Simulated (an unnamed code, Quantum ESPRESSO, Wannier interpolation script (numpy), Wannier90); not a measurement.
# GaFe3: intrinsic Hall effects, part 2 of 4

Aim: the intrinsic anomalous Hall and Nernst conductivities of GaFe3, and how far they are converged.

Quantum ESPRESSO and Wannier90; PBE, plane waves, spinors with spin–orbit coupling; Wannier interpolation.

So far. Step 2 (SCF on spinors): The run ends ferromagnetic, in the typed pattern.

## Step 7: Check of the interpolation

Level of this step: PBE plane-wave DFT on spinors with spin-orbit coupling, PseudoDojo norm-conserving fully relativistic potentials; Wannier interpolation (Wannier90).

Before any sum the model is held against the path.

Contents of w.win:

```
(the same file with)
geninterp = true
```

Started as:

```bash
$ OMP_NUM_THREADS=1 postw90.x w > geninterp.out
```

Log:

```text
[excerpt: banners, tables of k-points and intermediate centres left out]
                                    SYSTEM
                                    ------
                              Lattice Vectors (Ang)
                    a_1     0.000000   2.891594   2.891594
                    a_2     2.891594   0.000000   2.891594
                    a_3     2.891594   2.891594   0.000000
                   Unit Cell Volume:      48.35506  (Ang^3)
                        Reciprocal-Space Vectors (Ang^-1)
                    b_1    -1.086457   1.086457   1.086457
                    b_2     1.086457  -1.086457   1.086457
                    b_3     1.086457   1.086457  -1.086457
 *----------------------------------------------------------------------------*
 |   Site       Fractional Coordinate          Cartesian Coordinate (Ang)     |
 +----------------------------------------------------------------------------+
 | ga   1   0.00000   0.00000   0.00000   |    0.00000   0.00000   0.00000    |
 | fe   1   0.50000   0.50000   0.50000   |    2.89159   2.89159   2.89159    |
 | fe   2   0.75000   0.75000   0.75000   |    4.33739   4.33739   4.33739    |
 | fe   3   0.25000   0.25000   0.25000   |    1.44580   1.44580   1.44580    |
 *----------------------------------------------------------------------------*
 *-------------------------------- POSTW90 -----------------------------------*
 |  Number of Wannier Functions               :                62             |
 |  Number of electrons per state             :                 1             |
 |  Scissor shift applied to conduction bands :             0.000             |
 |  Number of valence bands                   :       not defined             |
 |  Fermi energy (eV)                         :             0.000             |
[... cut ...]
 |  Global interpolation k-points defined     :                 F             |
 *----------------------------------------------------------------------------*
 *----------------------------------------------------------------------------*
 *------------------------Generic Band Interpolation--------------------------*
 |  Compute Properties at given k-points      :                 T             |
 |  Calculate band gradients                  :                 F             |
 |  Write data into a single file             :                 T             |
 *----------------------------------------------------------------------------*
 *---------------------------------- K-MESH ----------------------------------*
 +----------------------------------------------------------------------------+
 |                    Distance to Nearest-Neighbour Shells                    |
 |                    ------------------------------------                    |
 |          Shell             Distance (Ang^-1)          Multiplicity         |
 |          -----             -----------------          ------------         |
 +----------------------------------------------------------------------------+
 | The b-vectors are chosen automatically                                     |
 | The following shells are used:                       1                     |
 +----------------------------------------------------------------------------+
 |                        Shell   # Nearest-Neighbours                        |
 |                        -----   --------------------                        |
 |                          1               8                                 |
 +----------------------------------------------------------------------------+
 | Completeness relation is fully satisfied [Eq. (B1), PRB 56, 12847 (1997)]  |
 +----------------------------------------------------------------------------+
 |                  b_k Vectors (Ang^-1) and Weights (Ang^2)                  |
 |                  ----------------------------------------                  |
 |            No.         b_k(x)      b_k(y)      b_k(z)        w_b           |
 |            ---        --------------------------------     --------        |
 +----------------------------------------------------------------------------+
 |                           b_k Directions (Ang^-1)                          |
 |                           -----------------------                          |
 |            No.           x           y           z                         |
 |            ---        --------------------------------                     |
 +----------------------------------------------------------------------------+
 Reading restart information from file w.chk :
 written on   at 02:01:38 ... done
 *---------------------------------------------------------------------------*
 |                      Generic Band Interpolation routines                  |
 *---------------------------------------------------------------------------*
 |                                All done.                                  |
 *---------------------------------------------------------------------------*
 *===========================================================================*
 *===========================================================================*
 All done: postw90 exiting
```

Wannier model against the run's bands. The electronic bands at the labelled points (eV, zero at the Fermi level; # counts the bands kept):

```
  point    #22    #23    #24    #25    #26    #27    #28   #29
      Γ  -0.99  -0.99   1.08   1.11   1.14   1.62   1.62  1.76
halfway  -1.01  -0.94   0.29   0.29   0.70   1.30   1.54  1.59
      X  -1.03  -1.00  -0.70  -0.70  -0.37  -0.07  -0.06  0.58
halfway  -0.81  -0.71  -0.70  -0.47  -0.34  -0.17  -0.11  0.75
      U  -0.74  -0.71  -0.52  -0.42  -0.20  -0.12   0.37  0.46
halfway  -0.92  -0.61  -0.36  -0.29  -0.27   0.06   0.14  0.42
      K  -0.74  -0.71  -0.52  -0.43  -0.20  -0.11   0.37  0.47
halfway  -0.96  -0.75   0.06   0.41   0.50   1.38   1.50  1.51
      Γ  -0.99  -0.99   1.08   1.11   1.14   1.62   1.62  1.76
halfway  -0.92  -0.91   0.33   0.59   0.60   1.37   1.55  1.56
      L  -0.96  -0.93  -0.59  -0.09   0.05   0.08   1.33  1.33
```

The same for DFT:

```
point    #22    #23    #24    #25    #26    #27    #28   #29
    Γ  -0.99  -0.99   1.08   1.11   1.14   1.62   1.62  1.76
    X  -1.03  -1.00  -0.70  -0.70  -0.37  -0.07  -0.06  0.58
    U  -0.74  -0.70  -0.52  -0.41  -0.22  -0.12   0.45  0.49
    K  -0.75  -0.71  -0.52  -0.42  -0.22  -0.12   0.45  0.49
    Γ  -0.99  -0.99   1.08   1.11   1.14   1.62   1.62  1.76
    L  -0.96  -0.93  -0.59  -0.09   0.05   0.08   1.33  1.33
```

This step gave:

| Quantity | Value |
| --- | --- |
| miss along the path near the Fermi energy, r.m.s. | 0.0114 eV |
| miss along the path near the Fermi energy, largest | 0.1492 eV |

## Step 8: Hall conductivity by postw90

postw90 sums the same curvature point by point at zero temperature, here on a coarse mesh as a check of size and sign.

Contents of w.win:

```
(the same file with)
berry = true
berry_task = ahc
berry_kmesh = 20 20 20
berry_curv_adpt_kmesh = 3
berry_curv_adpt_kmesh_thresh = 50
fermi_energy_min = 16.6816
fermi_energy_max = 18.6816
fermi_energy_step = 0.1
```

Started as:

```bash
$ OMP_NUM_THREADS=1 mpirun -n 8 postw90.x w > ahc.out
```

Log:

```text
[excerpt: banners, tables of k-points and intermediate centres left out]
                                    SYSTEM
                                    ------
                              Lattice Vectors (Ang)
                    a_1     0.000000   2.891594   2.891594
                    a_2     2.891594   0.000000   2.891594
                    a_3     2.891594   2.891594   0.000000
                   Unit Cell Volume:      48.35506  (Ang^3)
                        Reciprocal-Space Vectors (Ang^-1)
                    b_1    -1.086457   1.086457   1.086457
                    b_2     1.086457  -1.086457   1.086457
                    b_3     1.086457   1.086457  -1.086457
 *----------------------------------------------------------------------------*
 |   Site       Fractional Coordinate          Cartesian Coordinate (Ang)     |
 +----------------------------------------------------------------------------+
 | ga   1   0.00000   0.00000   0.00000   |    0.00000   0.00000   0.00000    |
 | fe   1   0.50000   0.50000   0.50000   |    2.89159   2.89159   2.89159    |
 | fe   2   0.75000   0.75000   0.75000   |    4.33739   4.33739   4.33739    |
 | fe   3   0.25000   0.25000   0.25000   |    1.44580   1.44580   1.44580    |
 *----------------------------------------------------------------------------*
 *-------------------------------- POSTW90 -----------------------------------*
 |  Number of Wannier Functions               :                62             |
 |  Number of electrons per state             :                 1             |
 |  Scissor shift applied to conduction bands :             0.000             |
 |  Number of valence bands                   :       not defined             |
 |  Fermi energy     :      21 steps from   16.682 to   18.682 eV             |
[... cut ...]
 ==========    -5.7142    -5.7142  -751.1788
 Fermi energy (ev):   17.6816
  Points triggering refinement:  124( 1.55%)
 AHC (S/cm)       x          y          z
 ==========     9.0142     9.0142 -1044.6092
 Fermi energy (ev):   17.7816
  Points triggering refinement:   62( 0.78%)
 AHC (S/cm)       x          y          z
 ==========     1.4826     1.4826  -462.5869
 Fermi energy (ev):   17.8816
  Points triggering refinement:   32( 0.40%)
 AHC (S/cm)       x          y          z
 ==========    -3.1063    -3.1063  -321.4776
 Fermi energy (ev):   17.9816
  Points triggering refinement:   32( 0.40%)
 AHC (S/cm)       x          y          z
 ==========    -2.5403    -2.5403  -268.4548
 Fermi energy (ev):   18.0816
  Points triggering refinement:  150( 1.88%)
 AHC (S/cm)       x          y          z
 ==========     7.7832     7.7832  -150.1780
 Fermi energy (ev):   18.1816
  Points triggering refinement:    6( 0.07%)
 AHC (S/cm)       x          y          z
 ==========    -1.8679    -1.8679  -101.1650
 Fermi energy (ev):   18.2816
  Points triggering refinement:    8( 0.10%)
 AHC (S/cm)       x          y          z
 ==========    -0.8455    -0.8455   -66.1717
 Fermi energy (ev):   18.3816
  Points triggering refinement:   32( 0.40%)
 AHC (S/cm)       x          y          z
 ==========     0.3043     0.3043   -24.6968
 Fermi energy (ev):   18.4816
  Points triggering refinement:    0( 0.00%)
 AHC (S/cm)       x          y          z
 ==========    -1.1812    -1.1812   -40.4320
 Fermi energy (ev):   18.5816
  Points triggering refinement:   10( 0.12%)
 AHC (S/cm)       x          y          z
 ==========    -1.5836    -1.5836   -18.6288
 Fermi energy (ev):   18.6816
  Points triggering refinement:   36( 0.45%)
 AHC (S/cm)       x          y          z
 ==========     0.0868     0.0868   -53.0509
 *===========================================================================*
 *===========================================================================*
 All done: postw90 exiting
```

T = 0 K, mesh [20, 20, 20]. Table of anomalous Hall conductivity by shift of the Fermi energy, zero at the Fermi energy typed for the model:

```
shift of the Fermi energy (eV)  yz = zx (S/cm)  xy (S/cm)
                        -1.000            16.8       -368
                        -0.900             1.6       -189
                        -0.800            -3.8      -1000
                        -0.700            16.4      -1308
                        -0.600            -2.4       -522
                        -0.500            -0.5       -476
                        -0.400             0.7       -734
                        -0.300              18       -454
                        -0.200             1.2       -162
                        -0.100            -5.7       -751
                         0.000               9      -1045
                         0.100             1.5       -463
                         0.200            -3.1       -322
                         0.300            -2.5       -268
                         0.400             7.8       -150
                         0.500            -1.9       -101
                         0.600            -0.8      -66.2
                         0.700             0.3      -24.7
                         0.800            -1.2      -40.4
                         0.900            -1.6      -18.6
                         1.000             0.1      -53.1
```

The scan is centred on the Fermi energy typed for the model. At zero temperature and on this coarse mesh it is a rough check: at zero shift it gives (9, 9, -1045) S/cm, and the dense sum at 300 K, made further on, gives (0, 0, -1148) at a Fermi energy moved by -35 meV.

[end of part 2 of 4]

[Logs and program files are shortened in this print: banners, set-up blocks, solver, clock and traceback lines can be left out without a mark of their own.]

[Logs are printed without paths, hosts, clocks, repeated set-up lines and the standing remarks that a program may print on its own settings, such as how far it seeks lower states.]

[Hosts, paths, dates, database ids (printed as entryN), source tags and the programs' standing remarks are cut or masked in the printed files.]

[Where a cell is said to come from a database of computed structures, the database is the Materials Project.]

[Lattice constants of own cells that a recipe calls measured were typed without a cited source.]

[This study's Quantum ESPRESSO runs used version 7.5.]
